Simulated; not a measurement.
# The valence band of CdF2 as photoemission sees it, part 2 of 3

What would valence photoemission of CdF2 look like, and what sets its shape? Spin–orbit coupling is left out of the bands throughout.

DFT, LDA, plane-wave PAW, default files, scalar-relativistic (the session's first sound run).

So far, gap on the k-mesh (eV): step 2 (the base run) 2.81.

## Step 3: A hybrid functional

This step: DFT, HSE06, plane-wave PAW, default files, scalar-relativistic.

Exact exchange corrects much of the semilocal gap error, at a far higher cost.

Input file input.yaml:

```yaml
crystal:
  lattice:
    - [0.0, 2.694, 2.694]
    - [2.694, 0.0, 2.694]
    - [2.694, 2.694, 0.0]
  atoms:
    - { symbol: Cd, position: [0.0, 0.0, 0.0] }
    - { symbol: F, position: [0.75, 0.75, 0.75] }
    - { symbol: F, position: [0.25, 0.25, 0.25] }
kpoints:
  mp_grid: { grid: [8, 8, 8] }
scf:
  occupations: { method: fermi_dirac, width: 0.02 }
  n_extra_bands: 10
hamiltonian:
  xc: hse06
  pseudopotentials: { kind: paw }
output:
  forces: true
  dos:
    projected: true
    de: 0.05
    e_range: [-28, 12]
    method: { smearing: { sigma: 0.15, scheme: gaussian } }
```

Run with:

```sh
$ dft run input.yaml --threads 2 --pin off --max-ram 4096MiB --backend cpu --events-out ev --progress --plain --runs-dir out
```

Numbers of over 12 decimals in the logs are rounded to 6 here.

Log:

```text
[...]
Crystal: 3 atoms, lattice volume = 39.104 Å³
Basis set: ecut = 420 eV, 749 PW (Γ), exchange–correlation on 54×54×54 points (8 copies of the dense FFT grid, shifted against one another)
Bands: 27, of which v1, the nominal top of the filled ones, is band 17 counted from 1 (16 counted from 0)
Symmetry: 48 space group operations
[...]
k-points: 29 of 512
[...]
SCF iter   1: F=—  HF=-9872.133514 eV  |F-HF|=—  |Δ(HF+E_count)|=         —  Δρ=1.05e-3  dr2=2.10e-4  ethr=1.77e-3  ⟨swp⟩=2.2  Hψ=5264  notcnv=0
[...]
SCF iter   2: F=-9872.133800 eV  HF=-9872.133712 eV  |F-HF|=8.76e-5  |Δ(HF+E_count)|=   1.98e-4  Δρ=2.81e-4  dr2=9.78e-6  ethr=2.88e-8  ⟨swp⟩=2.2  Hψ=3341  notcnv=0  defer=3
SCF 1 stopped early in 2 iterations: F = -9872.133800 eV  dr2 = 9.78e-6
[...]
Exchange kernel: α = 0.2500, screened, ω = 0.2079 Å⁻¹, Wigner–Seitz truncation, v(0) = 1046.9285 eV·Å³, q-mesh 8×8×8, nearest image of the exchange supercell L = 30.48 Å, pair-density grid 18×18×18, without the augmentation charges, whose exchange is taken in its separable form by FFT convolution over the k-point mesh (sized by the pseudopotential files, 24×24×24 at the most), smooth part of the exact exchange by density-matrix convolution
Frozen-core exchange: fock
SCF iter   1: F=—  HF=-9875.587597 eV  |F-HF|=—  |Δ(HF+E_count)|=         —  Δρ=1.23e-2  dr2=5.61e-2  ethr=2.88e-7  ⟨swp⟩=6.6  Hψ=3638  notcnv=0
[...]
SCF iter   6: F=-9875.584059 eV  HF=-9875.584066 eV  |F-HF|=6.33e-6  |Δ(HF+E_count)|=   3.26e-5  Δρ=3.50e-5  dr2=3.57e-7  ethr=2.88e-7  ⟨swp⟩=3.0  Hψ=1456  notcnv=0
SCF 2 stopped early in 6 iterations: F = -9875.584059 eV  dr2 = 3.57e-7
[...]
hybrid outer 1: dexx = +1.417e-2 eV, tail = 3.48e-5 eV
[...]
Frozen-core exchange: fock
SCF iter   1: F=—  HF=-9875.584276 eV  |F-HF|=—  |Δ(HF+E_count)|=         —  Δρ=7.93e-5  dr2=1.34e-6  ethr=5.12e-7  ⟨swp⟩=4.1  Hψ=1990  notcnv=0
[...]
SCF iter   2: F=-9875.584276 eV  HF=-9875.584276 eV  |F-HF|=2.40e-8  |Δ(HF+E_count)|=   2.59e-7  Δρ=2.59e-5  dr2=8.28e-8  ethr=3.18e-9  ⟨swp⟩=3.1  Hψ=1496  notcnv=0
SCF 3 converged in 2 iterations: F = -9875.584276 eV  dr2 = 8.28e-8
  Residual-converged pass: ⟨swp⟩=3.0  Hψ=1627  notcnv=0  max |occ|·‖R‖ = 6.3e-6 eV (tolerance 6.7e-6 eV)  dr2=8.34e-8  dr2_onsite=3.38e-9  max |Δocc| = 0.0e0
hybrid outer 2: dexx = +3.163e-7 eV, tail = 1.95e-7 eV, Δε = 2.91e-3 eV (about 2.61e-4 eV left of the loop's levels)
hybrid SCF converged: 2 outer / 8 inner (+2 warm-up), last move |dexx| = 3.16e-7 eV, tail = 1.95e-7 eV
Stability not checked: this state was not tested for a lower state beside it, because the functional holds exact exchange (a hybrid, or Hartree-Fock), whose exchange loop this test does not read (fock_operator; see scf.lower_state_search)
Free energy (F): -9875.584277 eV
Frozen-core exchange: fock
[...]
Internal energy: -9875.584277 eV  (E = F + TS)
E sigma→0 (E₀):  -9875.584277 eV
Fermi energy:    7.516982 eV
[...]
--- Band table (eV; the first three rows and the last of 29) ---
  k-point 0: bands = [... 13 lower, 3.8760, 4.3083, 4.3083, 4.3083, 10.1000, 19.8658, 19.8658, 19.8658, ... 6 higher]
  k-point 1: bands = [... 13 lower, 3.7556, 4.2322, 4.3310, 4.3310, 10.6494, 19.1311, 20.1172, 20.1172, ... 6 higher]
  k-point 2: bands = [... 13 lower, 3.4516, 3.7331, 4.3794, 4.3794, 11.9723, 17.9281, 20.7754, 20.7754, ... 6 higher]
  k-point 28: bands = [... 13 lower, 3.2918, 3.2918, 4.2544, 4.8924, 15.4302, 18.4450, 18.9302, 18.9302, ... 6 higher]
```

Run time: 25 s. Hardware: 2 threads of AMD EPYC 7R43, shared host; peak memory 2.4 GiB.

This step gave:

```yaml
free_energy: -9875.5843 eV
fermi_energy: 7.517 eV
gap_on_the_k_mesh: 5.208 eV
share_of_occupied_states_in_no_projected_shell: 0.0046 of the occupied states in the window
```

The DOS has structure finer than the step of the table below, so its rows give means over 2 eV, whole bins alone (the curve runs from -24.3 to 14.6 eV). Peaks (eV: height): total -21.8: 6.60, -5.6: 8.12, -4.8: 13.0, -0.5: 9.68; F 2p -5.6: 1.76, -2.1: 3.81, -0.5: 8.41; Cd 4d -5.6: 6.31, -4.8: 12.4; Cd 5s 7.9: 0.493, 9.2: 0.854, 9.6: 0.647, 10.3: 0.849; Cd 5p* 12.3: 2.11, 12.6: 1.68, 14.3: 1.36.

* holds the states left over by the projection beside any projected weight of its own. The DOS by E, zero at the valence-band maximum; means over each step; values in states/eV/cell:

```csv
E (eV),total,F 2p,Cd 4d,Cd 5s,Cd 5p*,F 2s
-22,2.00,0.00298,0.0171,0.0521,4.8e-4,1.92
-20,2.3e-5,0,0,0,0,2.3e-5
-18,0,0,0,0,0,0
-16,0,0,0,0,0,0
-14,0,0,0,0,0,0
-12,0,0,0,0,0,0
-10,0,0,0,0,0,0
-8,0,0,0,0,0,0
-6,2.74,0.506,2.22,0.00963,0.00214,0.00443
-4,2.92,0.597,2.22,0.0884,0.00467,0.0137
-2,2.93,2.58,0.255,0.0440,0.0435,0.0114
0,2.40,2.10,0.285,0.00234,0.0124,0.00139
2,0,0,0,0,0,0
4,7.5e-5,0,0,6.1e-5,0,1.3e-5
6,0.0922,0.00825,3.9e-5,0.0714,0.00101,0.0115
8,0.253,0.0354,2.0e-4,0.194,0.00597,0.0172
10,0.655,0.104,2.6e-4,0.520,0.0185,0.0124
12,0.862,0.0127,2.9e-4,0.00750,0.841,3.8e-4
```

Side by side:

```csv
quantity,this run,base run,difference
gap on the k-mesh (eV),5.2075,2.8109,2.40
```

One result that differs is the gap on the k-mesh, 5.21 eV against 2.81 eV.

## Step 4: With PBEsol

This step: DFT, PBEsol, plane-wave PAW, default files, scalar-relativistic.

The run is repeated with PBEsol on the same cell, to see how much the levels hang on the functional.

input.yaml, the sections that differ from step 3:

```yaml
kpoints:
  mp_grid: { grid: [8, 8, 8] }
  band_path:
    path:
      - [[0.0, 0.0, 0.0], [0.5, 0.0, 0.5], [0.625, 0.25, 0.625]]
      - [[0.375, 0.375, 0.75], [0.0, 0.0, 0.0], [0.5, 0.5, 0.5], [0.5, 0.25, 0.75], [0.5, 0.0, 0.5]]
    npoints: 15
hamiltonian:
  xc: pbesol
  pseudopotentials: { kind: paw }
output:
  forces: true
  stress: true
  dos:
    projected: true
    de: 0.05
    e_range: [-28, 12]
    nscf_kmesh: { grid: [14, 14, 14] }
  fatbands: true
# crystal, scf: as in step 3
```

Log:

```text
[...]
Crystal: 3 atoms, lattice volume = 39.104 Å³
Basis set: ecut = 420 eV, 749 PW (Γ), exchange–correlation on 54×54×54 points (8 copies of the dense FFT grid, shifted against one another)
Bands: 27, of which v1, the nominal top of the filled ones, is band 17 counted from 1 (16 counted from 0)
Symmetry: 48 space group operations
[...]
k-points: 29 of 512
[...]
SCF iter   1: F=—  HF=-9785.883700 eV  |F-HF|=—  |Δ(HF+E_count)|=         —  Δρ=1.67e-2  dr2=7.04e-2  ethr=1.77e-3  ⟨swp⟩=5.2  Hψ=3431  notcnv=0  defer=1
[...]
SCF iter   6: F=-9785.863500 eV  HF=-9785.863500 eV  |F-HF|=4.04e-9  |Δ(HF+E_count)|=   8.17e-8  Δρ=2.82e-6  dr2=9.17e-10  ethr=7.23e-11  ⟨swp⟩=6.1  Hψ=3435  notcnv=0
SCF 1 converged in 6 iterations: F = -9785.863500 eV  dr2 = 9.17e-10
[...]
NSCF: frozen V_eff on 92 k-points
[...]
SCF converged after 6 iterations
Free energy (F): -9785.863500 eV
[...]
Internal energy: -9785.863500 eV  (E = F + TS)
E sigma→0 (E₀):  -9785.863500 eV
Fermi energy:    7.800484 eV
[...]
--- Stress (GPa, compression-positive) ---
       -0.245344      -0.000000      -0.000000
        0.000000      -0.245344       0.000000
       -0.000000       0.000000      -0.245344
  P = ⅓ Tr σ = -0.2453 GPa (-2.453 kbar)
--- Band table (eV; the first three rows and the last of 29) ---
  k-point 0: bands = [... 13 lower, 5.3121, 5.8228, 5.8228, 5.8228, 9.2472, 18.8146, 18.8146, 18.8146, ... 6 higher]
  k-point 1: bands = [... 13 lower, 5.2085, 5.7068, 5.8308, 5.8308, 9.8379, 18.1011, 19.0473, 19.0473, ... 6 higher]
  k-point 2: bands = [... 13 lower, 4.9236, 5.1725, 5.8641, 5.8641, 11.1527, 16.9321, 19.6487, 19.6487, ... 6 higher]
  k-point 28: bands = [... 13 lower, 4.7592, 4.7592, 5.6934, 6.3114, 14.2821, 17.6017, 17.8396, 17.8396, ... 6 higher]
```

Run time: 4.1 s. Hardware: 2 threads; peak memory 0.37 GiB; 7.8 s of CPU time.

Numbers from this step:

| Item | Value |
| --- | --- |
| free energy | -9785.8635 eV |
| Fermi energy | 7.800 eV |
| pressure | -0.2453 GPa |
| gap on the k-mesh | 2.936 eV |
| share of occupied states in no projected shell | 0.0053 of the occupied states in the window |
| gap on the path | 2.936 eV |
| least direct gap on the path | 3.424 eV |

Electronic bands along the path, in eV, zero at the valence-band maximum; v1 is the highest filled band, c1 the lowest empty one:

```csv
point,v4,v3,v2,v1,c1
Γ,-1.00,-0.49,-0.49,-0.49,2.94
0.47 of the way,-1.77,-0.50,-0.34,-0.34,4.96
X,-3.01,-0.52,-0.09,-0.09,7.90
0.47 of the way,-2.75,-0.57,-0.23,-0.12,7.91
U,-2.34,-0.97,-0.36,-0.20,7.86
jump to K,-2.34,-0.97,-0.36,-0.20,7.86
0.47 of the way,-1.51,-1.24,-0.43,-0.41,5.72
Γ,-1.00,-0.49,-0.49,-0.49,2.94
0.53 of the way,-1.43,-1.23,-0.44,-0.44,5.04
L,-1.88,-1.88,-0.39,-0.39,7.08
0.47 of the way,-1.93,-1.53,-0.47,-0.26,7.41
W,-1.55,-1.55,-0.62,0.00,7.97
0.47 of the way,-2.48,-0.60,-0.58,-0.04,7.94
X,-3.01,-0.52,-0.09,-0.09,7.90
```

Of the projections kept (Cd s, Cd d, F s, F p, not projected), the largest for each band there; the rest of the weight can lie on other orbitals:

```csv
point,v4,v3,v2,v1,c1
Γ,F p 0.99,F p 0.72,F p 0.72,F p 0.72,Cd s 0.80
X,F p 0.98,F p 1.00,F p 0.89,F p 0.89,Cd s 0.75
U,F p 0.73,F p 0.96,F p 0.94,F p 0.87,Cd s 0.78
K,F p 0.73,F p 0.96,F p 0.94,F p 0.87,Cd s 0.78
Γ,F p 0.99,F p 0.72,F p 0.72,F p 0.72,Cd s 0.80
L,F p 0.98,F p 0.98,F p 0.78,F p 0.78,Cd s 0.75
```

Maxima picked by a test of local sharpness, so broad peaks and shoulders can be missing; peaks within 0.45 eV of a curve's cut are left out. Valence peaks, by row:

```csv
photon energy (eV),binding energy (eV),height (% of the maximum within 13 eV),main shell,its share (%)
21.2,5.15,48.53,Cd 4d,61.56
21.2,4.4,60.15,Cd 4d,85.12
21.2,3.25,24.19,F 2p,85.46
21.2,2,52.57,F 2p,94.39
21.2,0.4004,100,F 2p,92.67
60,20.1,5.954,F 2s,93.2
60,5.15,64.35,Cd 4d,86.96
60,4.4,100,Cd 4d,95.91
60,3.3,16.2,F 2p,56.56
60,2,27.67,F 2p,80.44
60,0.4004,55.25,F 2p,75.25
250,20.1,39.14,F 2s,98.79
250,5.15,65.39,Cd 4d,84.44
250,4.4,100,Cd 4d,94.63
250,3.3,18.42,F 2p,59.41
250,2,32.2,F 2p,82.58
250,0.4004,63.22,F 2p,78.54
1487,20.1,19.83,F 2s,97.53
1487,5.15,58.9,Cd 4d,98.33
1487,4.4,100,Cd 4d,99.26
1487,3.4,9.148,Cd 4d,84.13
1487,2.2,8.412,Cd 4d,73.07
1487,0.4004,18.37,Cd 4d,76.94
9252,20.1,45.51,F 2s,96.31
9252,5.15,58.76,Cd 4d,97.79
9252,4.4,100,Cd 4d,98.47
9252,3.35,14.22,Cd 4d,52.43
9252,2.3,8.526,Cd 4d,71.76
9252,0.4004,15.95,Cd 4d,87.91
```

Spectra as before, but with a recipe of its own (widths, and in some runs the light), which changes peak heights and what is resolved: Gaussian 0.3 eV, Lorentzian 0.1 eV plus 0.03 times the binding energy, unpolarised light, analyser at 54.7°, Fermi edge at 300 K; some photon energies differ too.

Side by side:

```csv
quantity,this run,base run,difference
gap on the path (eV),2.9357,2.8109,0.125
least direct gap on the path (eV),3.4244,3.2865,0.138
gap on the k-mesh (eV),2.9357,2.8109,0.125
```

One result that differs is the gap on the k-mesh, 2.94 eV against 2.81 eV.

At this level the gap is 2.94 eV on the path.

## Step 5: With r²SCAN

This step: DFT, r2SCAN, plane-wave PAW, default files, scalar-relativistic.

The run is repeated with r²SCAN on the same cell, to see how much the levels hang on the functional.

input.yaml: that of step 4 with these lines changed.

```diff
@@ -20,3 +20,3 @@
 hamiltonian:
-  xc: pbesol
+  xc: r2scan
   pseudopotentials: { kind: paw }
```

Log:

```text
[...]
Crystal: 3 atoms, lattice volume = 39.104 Å³
Basis set: ecut = 500 eV, 965 PW (Γ), exchange–correlation on 120×120×120 points (64 copies of the dense FFT grid, shifted against one another)
Bands: 27, of which v1, the nominal top of the filled ones, is band 17 counted from 1 (16 counted from 0)
Symmetry: 48 space group operations
[...]
k-points: 29 of 512
[...]
SCF iter   1: F=—  HF=-9889.348978 eV  |F-HF|=—  |Δ(HF+E_count)|=         —  Δρ=1.09e-2  dr2=3.61e-2  dr2_τ=7.62e-2  ethr=1.77e-3  ⟨swp⟩=5.1  Hψ=3447  notcnv=0  defer=2
[...]
SCF iter   7: F=-9889.378086 eV  HF=-9889.378086 eV  |F-HF|=3.00e-9  |Δ(HF+E_count)|=   2.54e-8  Δρ=4.86e-6  dr2=6.77e-9  dr2_τ=5.62e-10  ethr=2.94e-10  ⟨swp⟩=8.5  Hψ=3595  notcnv=0
SCF 1 converged in 7 iterations: F = -9889.378086 eV  dr2 = 6.77e-9
[...]
SCF converged after 7 iterations
Free energy (F): -9889.378086 eV
[...]
Internal energy: -9889.378086 eV  (E = F + TS)
E sigma→0 (E₀):  -9889.378086 eV
Fermi energy:    7.795476 eV
[...]
--- Stress (GPa, compression-positive) ---
        0.031255      -0.000000       0.000000
       -0.000000       0.031255      -0.000000
       -0.000000       0.000000       0.031255
  P = ⅓ Tr σ = 0.0313 GPa (0.313 kbar)
--- Band table (eV; the first three rows and the last of 29) ---
  k-point 0: bands = [... 13 lower, 4.8875, 5.3650, 5.3650, 5.3650, 9.6716, 19.5159, 19.5159, 19.5159, ... 6 higher]
  k-point 1: bands = [... 13 lower, 4.7843, 5.2666, 5.3767, 5.3767, 10.2298, 18.6874, 19.7613, 19.7613, ... 6 higher]
  k-point 2: bands = [... 13 lower, 4.5054, 4.7621, 5.4133, 5.4133, 11.5338, 17.4040, 20.4046, 20.4046, ... 6 higher]
  k-point 28: bands = [... 13 lower, 4.3546, 4.3546, 5.2583, 5.8772, 14.8640, 17.7499, 18.5245, 18.5245, ... 6 higher]
```

It took 7.2 s on 2 threads; peak memory 0.48 GiB; 14 s of CPU time.

This step gave:

```
free energy                                    : -9889.3781 eV
Fermi energy                                   : 7.795 eV
pressure                                       : 0.03125 GPa
gap on the k-mesh                              : 3.794 eV
share of occupied states in no projected shell : 0.0047 of the occupied states in the window
gap on the path                                : 3.794 eV
least direct gap on the path                   : 4.307 eV
```

Electronic bands along the path, in eV, zero at the valence-band maximum; v1 is the highest filled band, c1 the lowest empty one:

```csv
point,v4,v3,v2,v1,c1
Γ,-0.99,-0.51,-0.51,-0.51,3.79
0.47 of the way,-1.75,-0.51,-0.35,-0.35,5.80
X,-2.96,-0.52,-0.09,-0.09,8.92
0.47 of the way,-2.71,-0.57,-0.22,-0.12,8.93
U,-2.32,-0.96,-0.35,-0.20,8.87
jump to K,-2.32,-0.96,-0.35,-0.20,8.87
0.47 of the way,-1.50,-1.22,-0.45,-0.41,6.56
Γ,-0.99,-0.51,-0.51,-0.51,3.79
0.53 of the way,-1.42,-1.21,-0.46,-0.46,5.86
L,-1.84,-1.84,-0.41,-0.41,8.03
0.47 of the way,-1.89,-1.50,-0.47,-0.27,8.38
W,-1.52,-1.52,-0.62,0.00,8.99
0.47 of the way,-2.44,-0.59,-0.58,-0.04,8.96
X,-2.96,-0.52,-0.09,-0.09,8.92
```

Of the projections kept (Cd s, Cd d, F s, F p, not projected), the largest for each band there; the rest of the weight can lie on other orbitals:

```csv
point,v4,v3,v2,v1,c1
Γ,F p 0.99,F p 0.72,F p 0.72,F p 0.72,Cd s 0.82
X,F p 0.98,F p 1.00,F p 0.89,F p 0.89,Cd s 0.78
U,F p 0.75,F p 0.96,F p 0.94,F p 0.87,Cd s 0.80
K,F p 0.75,F p 0.96,F p 0.94,F p 0.87,Cd s 0.80
Γ,F p 0.99,F p 0.72,F p 0.72,F p 0.72,Cd s 0.82
L,F p 0.98,F p 0.98,F p 0.79,F p 0.79,Cd s 0.78
```

Maxima picked by a test of local sharpness, so broad peaks and shoulders can be missing; peaks within 0.45 eV of a curve's cut are left out. Valence peaks, by row:

```csv
photon energy (eV),binding energy (eV),height (% of the maximum within 13 eV),main shell,its share (%)
21.2,5.121,42.35,Cd 4d,54.24
21.2,4.521,46.82,Cd 4d,76.84
21.2,1.971,60.44,F 2p,96.26
21.2,0.4212,100,F 2p,95.28
150,21.37,58.28,F 2s,99.66
150,5.171,24.09,F 2p,84.78
150,1.971,61.28,F 2p,98.82
150,0.4212,100,F 2p,99.18
1487,21.37,26.38,F 2s,98.14
1487,4.471,100,Cd 4d,99.33
1487,2.171,8.119,Cd 4d,76.59
1487,0.4212,15.58,Cd 4d,81.59
5950,21.37,55.1,F 2s,97.45
5950,4.471,100,Cd 4d,98.77
5950,3.221,11.24,Cd 4d,55.94
5950,0.4212,14.07,Cd 4d,89.8
```

Spectra as before, but with a recipe of its own (widths, and in some runs the light), which changes peak heights and what is resolved: Gaussian 0.45 eV, Lorentzian 0.1 eV plus 0.03 times the binding energy, linear light, analyser at 10°, Fermi edge at 300 K; some photon energies differ too.

Side by side:

```csv
quantity,this run,base run,difference
gap on the path (eV),3.7944,2.8109,0.983
least direct gap on the path (eV),4.3066,3.2865,1.02
gap on the k-mesh (eV),3.7944,2.8109,0.984
```

The two runs differ clearly in the gap on the k-mesh: 3.79 eV against 2.81 eV.

At this level the gap is 3.79 eV on the path.

## Step 6: A coarser DOS mesh

This step: DFT, LDA, plane-wave PAW, default files, scalar-relativistic.

A coarser mesh is cheaper; this run shows what it does to the DOS. The DOS is also smeared by Gaussians here, in place of tetrahedra.

input.yaml, the sections that differ from step 5:

```yaml
kpoints:
  mp_grid: { grid: [8, 8, 8] }
hamiltonian:
  xc: lda
  pseudopotentials: { kind: paw }
output:
  forces: true
  stress: true
  dos:
    projected: true
    de: 0.05
    e_range: [-28, 12]
    nscf_kmesh: { grid: [6, 6, 6] }
    method: { smearing: { sigma: 0.3, scheme: gaussian } }
# crystal, scf: as in step 5
```

Log:

```text
[...]
Crystal: 3 atoms, lattice volume = 39.104 Å³
Basis set: ecut = 420 eV, 749 PW (Γ)
Bands: 27, of which v1, the nominal top of the filled ones, is band 17 counted from 1 (16 counted from 0)
Symmetry: 48 space group operations
[...]
k-points: 29 of 512
[...]
SCF iter   1: F=—  HF=-9706.362197 eV  |F-HF|=—  |Δ(HF+E_count)|=         —  Δρ=2.37e-2  dr2=1.56e-1  ethr=1.77e-3  ⟨swp⟩=5.2  Hψ=3441  notcnv=0  defer=2
[...]
SCF iter   6: F=-9706.315243 eV  HF=-9706.315243 eV  |F-HF|=4.02e-10  |Δ(HF+E_count)|=   6.64e-9  Δρ=3.90e-6  dr2=2.75e-9  ethr=2.94e-10  ⟨swp⟩=7.3  Hψ=3455  notcnv=0
SCF 1 converged in 6 iterations: F = -9706.315243 eV  dr2 = 2.75e-9
[...]
SCF converged after 6 iterations
Free energy (F): -9706.315243 eV
[...]
Internal energy: -9706.315243 eV  (E = F + TS)
E sigma→0 (E₀):  -9706.315243 eV
Fermi energy:    7.426565 eV
[...]
--- Stress (GPa, compression-positive) ---
       -5.701430      -0.000000      -0.000000
       -0.000000      -5.701430       0.000000
        0.000000      -0.000000      -5.701430
  P = ⅓ Tr σ = -5.7014 GPa (-57.014 kbar)
--- Band table (eV; the first three rows and the last of 29) ---
  k-point 0: bands = [... 13 lower, 4.9860, 5.5243, 5.5243, 5.5243, 8.8108, 18.3132, 18.3132, 18.3132, ... 6 higher]
  k-point 1: bands = [... 13 lower, 4.8842, 5.4009, 5.5296, 5.5296, 9.4079, 17.5914, 18.5472, 18.5472, ... 6 higher]
  k-point 2: bands = [... 13 lower, 4.5988, 4.8550, 5.5601, 5.5601, 10.7242, 16.4229, 19.1520, 19.1520, ... 6 higher]
  k-point 28: bands = [... 13 lower, 4.4373, 4.4373, 5.3715, 6.0000, 13.8134, 17.0721, 17.3896, 17.3896, ... 6 higher]
```

It took 1.4 s on 2 threads; peak memory 0.35 GiB.

Numbers from this step:

* free energy: -9706.3152 eV
* Fermi energy: 7.427 eV
* pressure: -5.701 GPa
* gap on the k-mesh: 2.811 eV
* share of occupied states in no projected shell: 0.0055 of the occupied states in the window

[end of part 2 of 3]

[Logs are printed without paths, hosts, clocks, repeated set-up lines and the standing remarks that a program may print on its own settings, such as how far it seeks lower states.]

[Hosts, paths, dates, database ids (printed as entryN), source tags and the programs' standing remarks are cut or masked in the printed files.]

[Maps of the electrostatic potential energy from the program leave out the sawtooth potential of an applied field or a dipole correction, so their vacuum need not be flat; work functions include it.]

[Peak lists hold at most the 14 tallest peaks of each spectrum; further lines can be left out.]
